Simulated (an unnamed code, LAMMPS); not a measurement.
# Hybrid functionals on glassy CaAl2SiO6 (130 atoms)

Wanted: a ladder of functionals for glassy CaAl2SiO6 (130 atoms) at one geometry.

Method: Kohn-Sham DFT, PBE, PAW (set soft_2), plane waves, in the unnamed code.

**What experiment says.** A Ca0.33Al0.67Si0.33O2 glass plate was measured by high-energy x-ray diffraction at 20 K and the Si-O distance was fitted in the PDF (“Polyhedral units and network connectivity in calcium aluminosilicate glasses from high-energy x-ray diffraction”, 2000, arxiv:cond-mat/0007490): nearest Si–O distance 1.6 Å; nearest Al–O distance 1.75 Å; number of O about Al 3.95; nearest Ca–O distance 2.34 Å; number of O about Ca 5.3.

This is a report of a sequence of runs, with most program output left out.

### 1. The starting structure

The cell holds 130 atoms: 26 Al, 13 Ca, 78 O and 13 Si. Cell: a = 11.756 Å, b = 11.756 Å, c = 11.756 Å, α = 90.0°, β = 90.0°, γ = 90.0°. 130 atoms (26 Al, 13 Ca, 78 O, 13 Si) placed at random at 2.9 g/cm³, melted at 4500 K for 20 ps at fixed volume with the Morse and Coulomb pair potential with partial charges (Pedone, Malavasi, Menziani, Cormack and Segre, J. Phys. Chem. B 110, 11780 (2006)). Quenched from 4500 K to 300 K at 20 K/ps and fixed volume, held 5 ps.

Limits known from the start: The quench rate of 20 K/ps far exceeds what a furnace or splat quench reaches, so expect more defects and frozen-in strain than in a real sample. The network of bonds at the start is that of the classical potential that made the cell, and needn't be the one that DFT or experiment would give. The Brillouin zone is sampled at Γ only, in a cell whose shortest periodic width is 12 Å.

### 2. Making the structure

A classical potential makes the cell, at a small fraction of what the same run would cost in DFT.

This step: classical MD, Morse and Coulomb pair potential with partial charges (Pedone, Malavasi, Menziani, Cormack and Segre, J. Phys. Chem. B 110, 11780 (2006)) (LAMMPS 22 Jul 2025 - Update 4).

The input, in.lmp:

```
# melt-quench of Al26Ca13O78Si13
units metal
atom_style charge
boundary p p p
region box block 0 11.7561 0 11.7561 0 11.7561
create_box 4 box
mass 1 26.9815   # Al
mass 2 40.0780   # Ca
mass 3 15.9990   # O
mass 4 28.0850   # Si
create_atoms 1 random 26 198728 NULL overlap 1.5 maxtry 2000
create_atoms 2 random 13 198735 NULL overlap 1.5 maxtry 2000
create_atoms 3 random 78 198742 NULL overlap 1.5 maxtry 2000
create_atoms 4 random 13 198749 NULL overlap 1.5 maxtry 2000
pair_style hybrid/overlay pedone 5.5 coul/long 8.0
pair_coeff * * coul/long
pair_coeff 1 3 pedone 0.361581 1.900442 2.164818 0.9   # Al-O
pair_coeff 2 3 pedone 0.030211 2.241334 2.923245 5   # Ca-O
pair_coeff 3 3 pedone 0.042395 1.379316 3.618701 22   # O-O
pair_coeff 3 4 pedone 0.340554 2.006700 2.100000 1   # Si-O
set type 1 charge 1.8
set type 2 charge 1.2
set type 3 charge -1.2
set type 4 charge 2.4
kspace_style pppm 1.0e-4
neigh_modify delay 0 every 1 check yes
thermo_style custom step time temp pe press density
thermo_modify norm yes
timestep 0.002
thermo 100
min_style cg
minimize 1e-4 1e-4 200 2000
reset_timestep 0
velocity all create 4500 198729 mom yes dist gaussian
# [... 11 lines left out ...]
fix md all nvt temp 4500 300 0.2
run 105000 post no
unfix md
thermo 1250
fix md all nvt temp 300 300 0.2
run 2500 post no
unfix md
write_dump all custom glass.dump id type xs ys zs modify sort id
```

Command:

```bash
> lmp -in in.lmp -log none -nocite
```

### 3. Plane-wave single point

The first run fixes the reference, at a cutoff of 420 eV.

The input, input.yaml:

```yaml
crystal:
  lattice:
    - [11.7561, 0.0, 0.0]
    - [0.0, 11.7561, 0.0]
    - [0.0, 0.0, 11.7561]
  atoms:
    - { symbol: Al, position: [0.76571, 0.4467, 0.09415] }
    - { symbol: Al, position: [0.42123, 0.84362, 0.48376] }
    - { symbol: Al, position: [0.35658, 0.88318, 0.11] }
    - { symbol: Al, position: [0.2523, 0.11597, 0.24256] }
    - { symbol: Al, position: [0.01744, 0.32575, 0.16481] }
    - { symbol: Al, position: [0.20854, 0.75933, 0.91599] }
    - { symbol: Al, position: [0.44533, 0.09428, 0.40958] }
    - { symbol: Al, position: [0.07989, 0.55647, 0.23965] }
    - { symbol: Al, position: [0.76001, 0.31342, 0.6271] }
    - { symbol: Al, position: [0.19606, 0.52687, 0.8036] }
    - { symbol: Al, position: [0.55076, 0.0176, 0.17572] }
    - { symbol: Al, position: [0.17792, 0.52336, 0.02698] }
    - { symbol: Al, position: [0.24429, 0.52551, 0.4302] }
    - { symbol: Al, position: [0.45358, 0.36079, 0.39261] }
    - { symbol: Al, position: [0.22757, 0.76313, 0.30766] }
    - { symbol: Al, position: [0.50962, 0.01835, 0.65342] }
    - { symbol: Al, position: [0.77616, 0.99013, 0.40019] }
    - { symbol: Al, position: [0.07221, 0.87504, 0.77608] }
    - { symbol: Al, position: [0.26729, 0.38531, 0.22143] }
    - { symbol: Al, position: [0.58989, 0.49252, 0.55595] }
    - { symbol: Al, position: [0.75736, 0.02526, 0.64722] }
    - { symbol: Al, position: [0.37111, 0.85678, 0.78085] }
    - { symbol: Al, position: [0.91469, 0.84642, 0.57239] }
    - { symbol: Al, position: [0.10676, 0.27222, 0.9676] }
    - { symbol: Al, position: [0.80549, 0.90659, 0.16179] }
    - { symbol: Al, position: [0.48733, 0.66041, 0.92797] }
    - { symbol: Ca, position: [0.6362, 0.89979, 0.92035] }
    - { symbol: Ca, position: [0.97912, 0.16618, 0.64875] }
    - { symbol: Ca, position: [0.88128, 0.40712, 0.36777] }
    - { symbol: Ca, position: [0.8095, 0.17342, 0.14749] }
    - { symbol: Ca, position: [0.66992, 0.50992, 0.80678] }
    - { symbol: Ca, position: [0.19536, 0.26621, 0.50349] }
    [... 92 atom lines left out ...]
    - { symbol: Si, position: [0.0318, 0.46533, 0.59943] }
    - { symbol: Si, position: [0.8205, 0.62605, 0.54853] }
    - { symbol: Si, position: [0.471, 0.29046, 0.66832] }
    - { symbol: Si, position: [0.96708, 0.75653, 0.31156] }
    - { symbol: Si, position: [0.64556, 0.6904, 0.13119] }
    - { symbol: Si, position: [0.85219, 0.32966, 0.88092] }
kpoints:
  mp_grid: { grid: [1, 1, 1] }
hamiltonian:
  xc: pbe
scf:
  occupations: { method: fixed }
output:
  forces: true
  stress: true
  populations: true
  dos:
    method: { smearing: { sigma: 0.08 } }
    de: 0.1
    projected: { site_lists: { Al: [Al], Ca: [Ca], O: [O], Si: [Si] } }
  eigenvalues: true
  write_density: true
  write_potential: true
  volumetric_format: npy
```

Command:

```bash
> dft run input.yaml --threads 5 --pin off --max-ram 76800MiB --backend cuda --events-out ev --progress --plain --runs-dir out
```

Run time: 4.3 s. Hardware: 1 × NVIDIA H100 80GB HBM3 with 5 threads of AMD EPYC 7R13 (Zen 3), shared host; peak memory 1.2 GiB.

That memory is the host's; the program planned up to 4.9 GiB on the GPU.

Numbers from this run:

```yaml
free_energy: -90290.8668 eV
free_energy_per_atom: -694.5451 eV/atom
scf_cycles: 9
pressure: 6.895 GPa
r_m_s_force_component: 1.079 eV/Å
longest_force: 4.254 eV/Å
fermi_energy: 5.368 eV
spacing_of_highest_filled_and_lowest_empty_level: 3.391 eV
spilling_of_the_projection: 0.01186
```

The r.m.s. force component of 1.1 eV/Å and the pressure of 6.9 GPa set the scale for the differences below.

### 4. Functional HSE06

HSE06 mixes in a quarter of exact exchange at short range, which counters self-interaction, at a higher cost.

This step: Kohn-Sham DFT, HSE06, PAW (set soft_2), plane waves (unnamed code).

Changes to input.yaml since step 3:

```diff
@@ -10,3 +10,3 @@
 hamiltonian:
-  xc: pbe
+  xc: hse06
 scf:
@@ -22,4 +22 @@
   eigenvalues: true
-  write_density: true
-  write_potential: true
-  volumetric_format: npy
```

Elapsed: 68 s, on 1 × NVIDIA H100 80GB HBM3 with 5 threads; peak memory 5.1 GiB; 3.1 min of CPU time.

That memory is the host's; the program planned up to 5.6 GiB on the GPU.

The program notes that the exchange threshold is loose for the stress and the SCF threshold is loose for the stress.

Forces differ from the reference by 152 meV/Å r.m.s., 14 % of their size; the pressure by -4.5 GPa and the gap by +1.6 eV. It took 68 s and 16 cycles; the reference's time can't be set against it, since the two runs asked for unlike analyses.

Read from the output:

```
free energy                                      : -90311.6705 eV
free energy per atom                             : -694.7052 eV/atom
SCF cycles                                       : 16
pressure                                         : 2.358 GPa
r.m.s. force component                           : 1.045 eV/Å
longest force                                    : 4.217 eV/Å
Fermi energy                                     : 4.179 eV
gap (highest filled to lowest empty level) : 4.974 eV
spilling of the projection                       : 0.01153
```

Length of the force by element:

```
element  coordination  atoms  mean length of the force (eV/Å)  spread   least  most
     Al           all     26                             1.89   0.715   0.680  3.38
     Ca           all     13                            0.677   0.358  0.0946  1.48
      O           all     78                             1.54   0.779   0.108  3.97
     Si           all     13                             2.36   0.782    1.31  4.22
```

Löwdin charges by element (they lack the spilled electrons, 0.065 e an atom on average):

```
element  coordination  atoms  mean charge (e)  spread  least    most
     Al           all     26             1.34  0.0502   1.22    1.46
     Ca           all     13             1.81  0.0231   1.76    1.85
      O           all     78           -0.934  0.0715  -1.17  -0.815
     Si           all     13             1.76  0.0384   1.68    1.82
```

Density of states as counts of states in windows of 1 eV (from the Fermi level), total and the larger projections:

```
from (eV)  to (eV)  total   O p
      -14      -11    0.0   0.0
      -11      -10    2.0   1.4
      -10       -9    4.0   2.8
       -9       -8    9.4   6.8
       -8       -7   19.2  14.3
       -7       -6   34.4  26.7
       -6       -5   45.5  36.4
       -5       -4   66.8  56.0
       -4       -3   74.2  66.1
       -3       -2   87.3  81.1
       -2       -1   85.3  81.0
       -1        0   38.1  36.5
        0        1    1.9   1.8
        1        4    0.0   0.0
        4        5    0.9   0.0
```

The curve was stored every 0.10 eV, coarse against its broadening of 0.08 eV, so these counts are rough.

With fixed occupations the program's Fermi level is the highest filled level; weight inside the gap is the broadening of levels at its edges.

Between -26 and -14 eV lie 234 more states.

The levels nearest the highest filled one (over half full), pooled over k-points and spins:

```
level less the highest filled one (eV)  occupation
                                -0.431           2
                                -0.347           2
                                -0.274           2
                                -0.172           2
                               -0.0728           2
                                     0           2
                                  4.97           0
                                  5.95           0
                                  6.11           0
                                  6.37           0
                                  6.51           0
                                  6.57           0
```

### 5. Functional r2SCAN (500 eV)

The meta-GGA r2SCAN uses the kinetic energy density as well as the density and its gradient. Besides, the cutoff goes from 420 to 500 eV.

This step: Kohn-Sham DFT, r2SCAN, PAW (set soft_2), plane waves (unnamed code).

Changes to input.yaml since step 4:

```diff
@@ -10,3 +10,3 @@
 hamiltonian:
-  xc: hse06
+  xc: r2scan
 scf:
```

It took 5.7 s on 1 × NVIDIA H100 80GB HBM3 with 5 threads; peak memory 1.5 GiB.

That memory is the host's; the program planned up to 5.8 GiB on the GPU.

Forces differ from the reference by 124 meV/Å r.m.s., 12 % of their size; the pressure by -4.5 GPa and the gap by +0.54 eV.

### 6. Functional LDA

LDA has no gradient correction and tends to overbind.

This step: Kohn-Sham DFT, LDA, PAW (set soft_2), plane waves (unnamed code).

Changes to input.yaml since step 5:

```diff
@@ -10,3 +10,3 @@
 hamiltonian:
-  xc: r2scan
+  xc: lda
 scf:
```

Run time: 5.9 s. Hardware: 1 × NVIDIA H100 80GB HBM3 with 5 threads; peak memory 1.2 GiB; 6.3 s of CPU time.

That memory is the host's; the program planned up to 4.9 GiB on the GPU.

Forces differ from the reference by 135 meV/Å r.m.s., 12 % of their size; the pressure by -8.0 GPa and the gap by -0.17 eV.

### 7. Functional PBE0

PBE0 mixes in a quarter of exact exchange at all ranges.

This step: Kohn-Sham DFT, PBE0, PAW (set soft_2), plane waves (unnamed code).

Changes to input.yaml since step 6:

```diff
@@ -10,3 +10,3 @@
 hamiltonian:
-  xc: lda
+  xc: pbe0
 scf:
```

Elapsed: 48 s, on 1 × NVIDIA H100 80GB HBM3 with 5 threads; peak memory 5.1 GiB; 2.8 min of CPU time.

That memory is the host's; the program planned up to 5.6 GiB on the GPU.

Forces differ from the reference by 154 meV/Å r.m.s., 14 % of their size; the pressure by -4.6 GPa and the gap by +2.3 eV. It took 48 s and 17 cycles; the reference's time can't be set against it, since the two runs asked for unlike analyses.

### 8. Functional PBEsol

PBEsol restores the gradient expansion of exchange for slowly varying densities and usually gives shorter bonds in solids than PBE.

This step: Kohn-Sham DFT, PBEsol, PAW (set soft_2), plane waves (unnamed code).

Changes to input.yaml since step 7:

```diff
@@ -10,3 +10,3 @@
 hamiltonian:
-  xc: pbe0
+  xc: pbesol
 scf:
```

Run time: 6.7 s. Hardware: 1 × NVIDIA H100 80GB HBM3 with 5 threads; peak memory 1.2 GiB; 7.2 s of CPU time.

That memory is the host's; the program planned up to 4.9 GiB on the GPU.

Forces differ from the reference by 42 meV/Å r.m.s., 3.9 % of their size; the pressure by -3.4 GPa and the gap by -0.081 eV. It took 6.7 s and 10 cycles; the reference's time can't be set against it, since the two runs asked for unlike analyses.

### 9. Functional B3LYP

B3LYP mixes in a fifth of exact exchange at all ranges, with LYP correlation.

This step: Kohn-Sham DFT, B3LYP, PAW (set soft_2), plane waves (unnamed code).

Changes to input.yaml since step 8:

```diff
@@ -10,3 +10,3 @@
 hamiltonian:
-  xc: pbesol
+  xc: b3lyp
 scf:
```

Elapsed: 63 s, on 1 × NVIDIA H100 80GB HBM3 with 5 threads; peak memory 5.1 GiB; 3 min of CPU time.

That memory is the host's; the program planned up to 5.6 GiB on the GPU.

Forces differ from the reference by 154 meV/Å r.m.s., 14 % of their size; the pressure by -2.6 GPa and the gap by +1.9 eV. It took 63 s and 18 cycles; the reference's time can't be set against it, since the two runs asked for unlike analyses.

### 10. Cost against change

Each row is set against the plane-wave reference (Kohn-Sham DFT, PBE, PAW (set soft_2), plane waves; r.m.s. force component 1.08 eV/Å). Times are for 1 × NVIDIA H100 80GB HBM3 with 5 threads of AMD EPYC 7R13 (Zen 3), shared host. The reference's time includes grids, which some other runs skip.

```
                       run  Δ force, r.m.s. (meV/Å)  share of r.m.s. force (%)  Δ pressure (GPa)  Δ gap (eV)  cycles   time  host memory (GiB)  planned on the GPU (GiB)
                 reference                        -                          -                 -           -       9  4.3 s                1.2                       4.9
          functional HSE06                      152                       14.1             -4.54        1.58      16   68 s                5.1                       5.6
functional r2SCAN (500 eV)                      124                       11.5             -4.54       0.544      10  5.7 s                1.5                       5.8
            functional LDA                      135                       12.5             -8.04      -0.168      11  5.9 s                1.2                       4.9
           functional PBE0                      154                       14.3             -4.64        2.34      17   48 s                5.1                       5.6
         functional PBEsol                     42.2                       3.91             -3.42     -0.0806      10  6.7 s                1.2                       4.9
          functional B3LYP                      154                       14.3             -2.56        1.94      18   63 s                5.1                       5.6
```

(Continued in part 2 of 2.)

[Logs are printed without paths, hosts, clocks, repeated set-up lines and the standing remarks that a program may print on its own settings, such as how far it seeks lower states.]

[Hosts, paths, dates, database ids (printed as entryN), source tags and the programs' standing remarks are cut or masked in the printed files.]
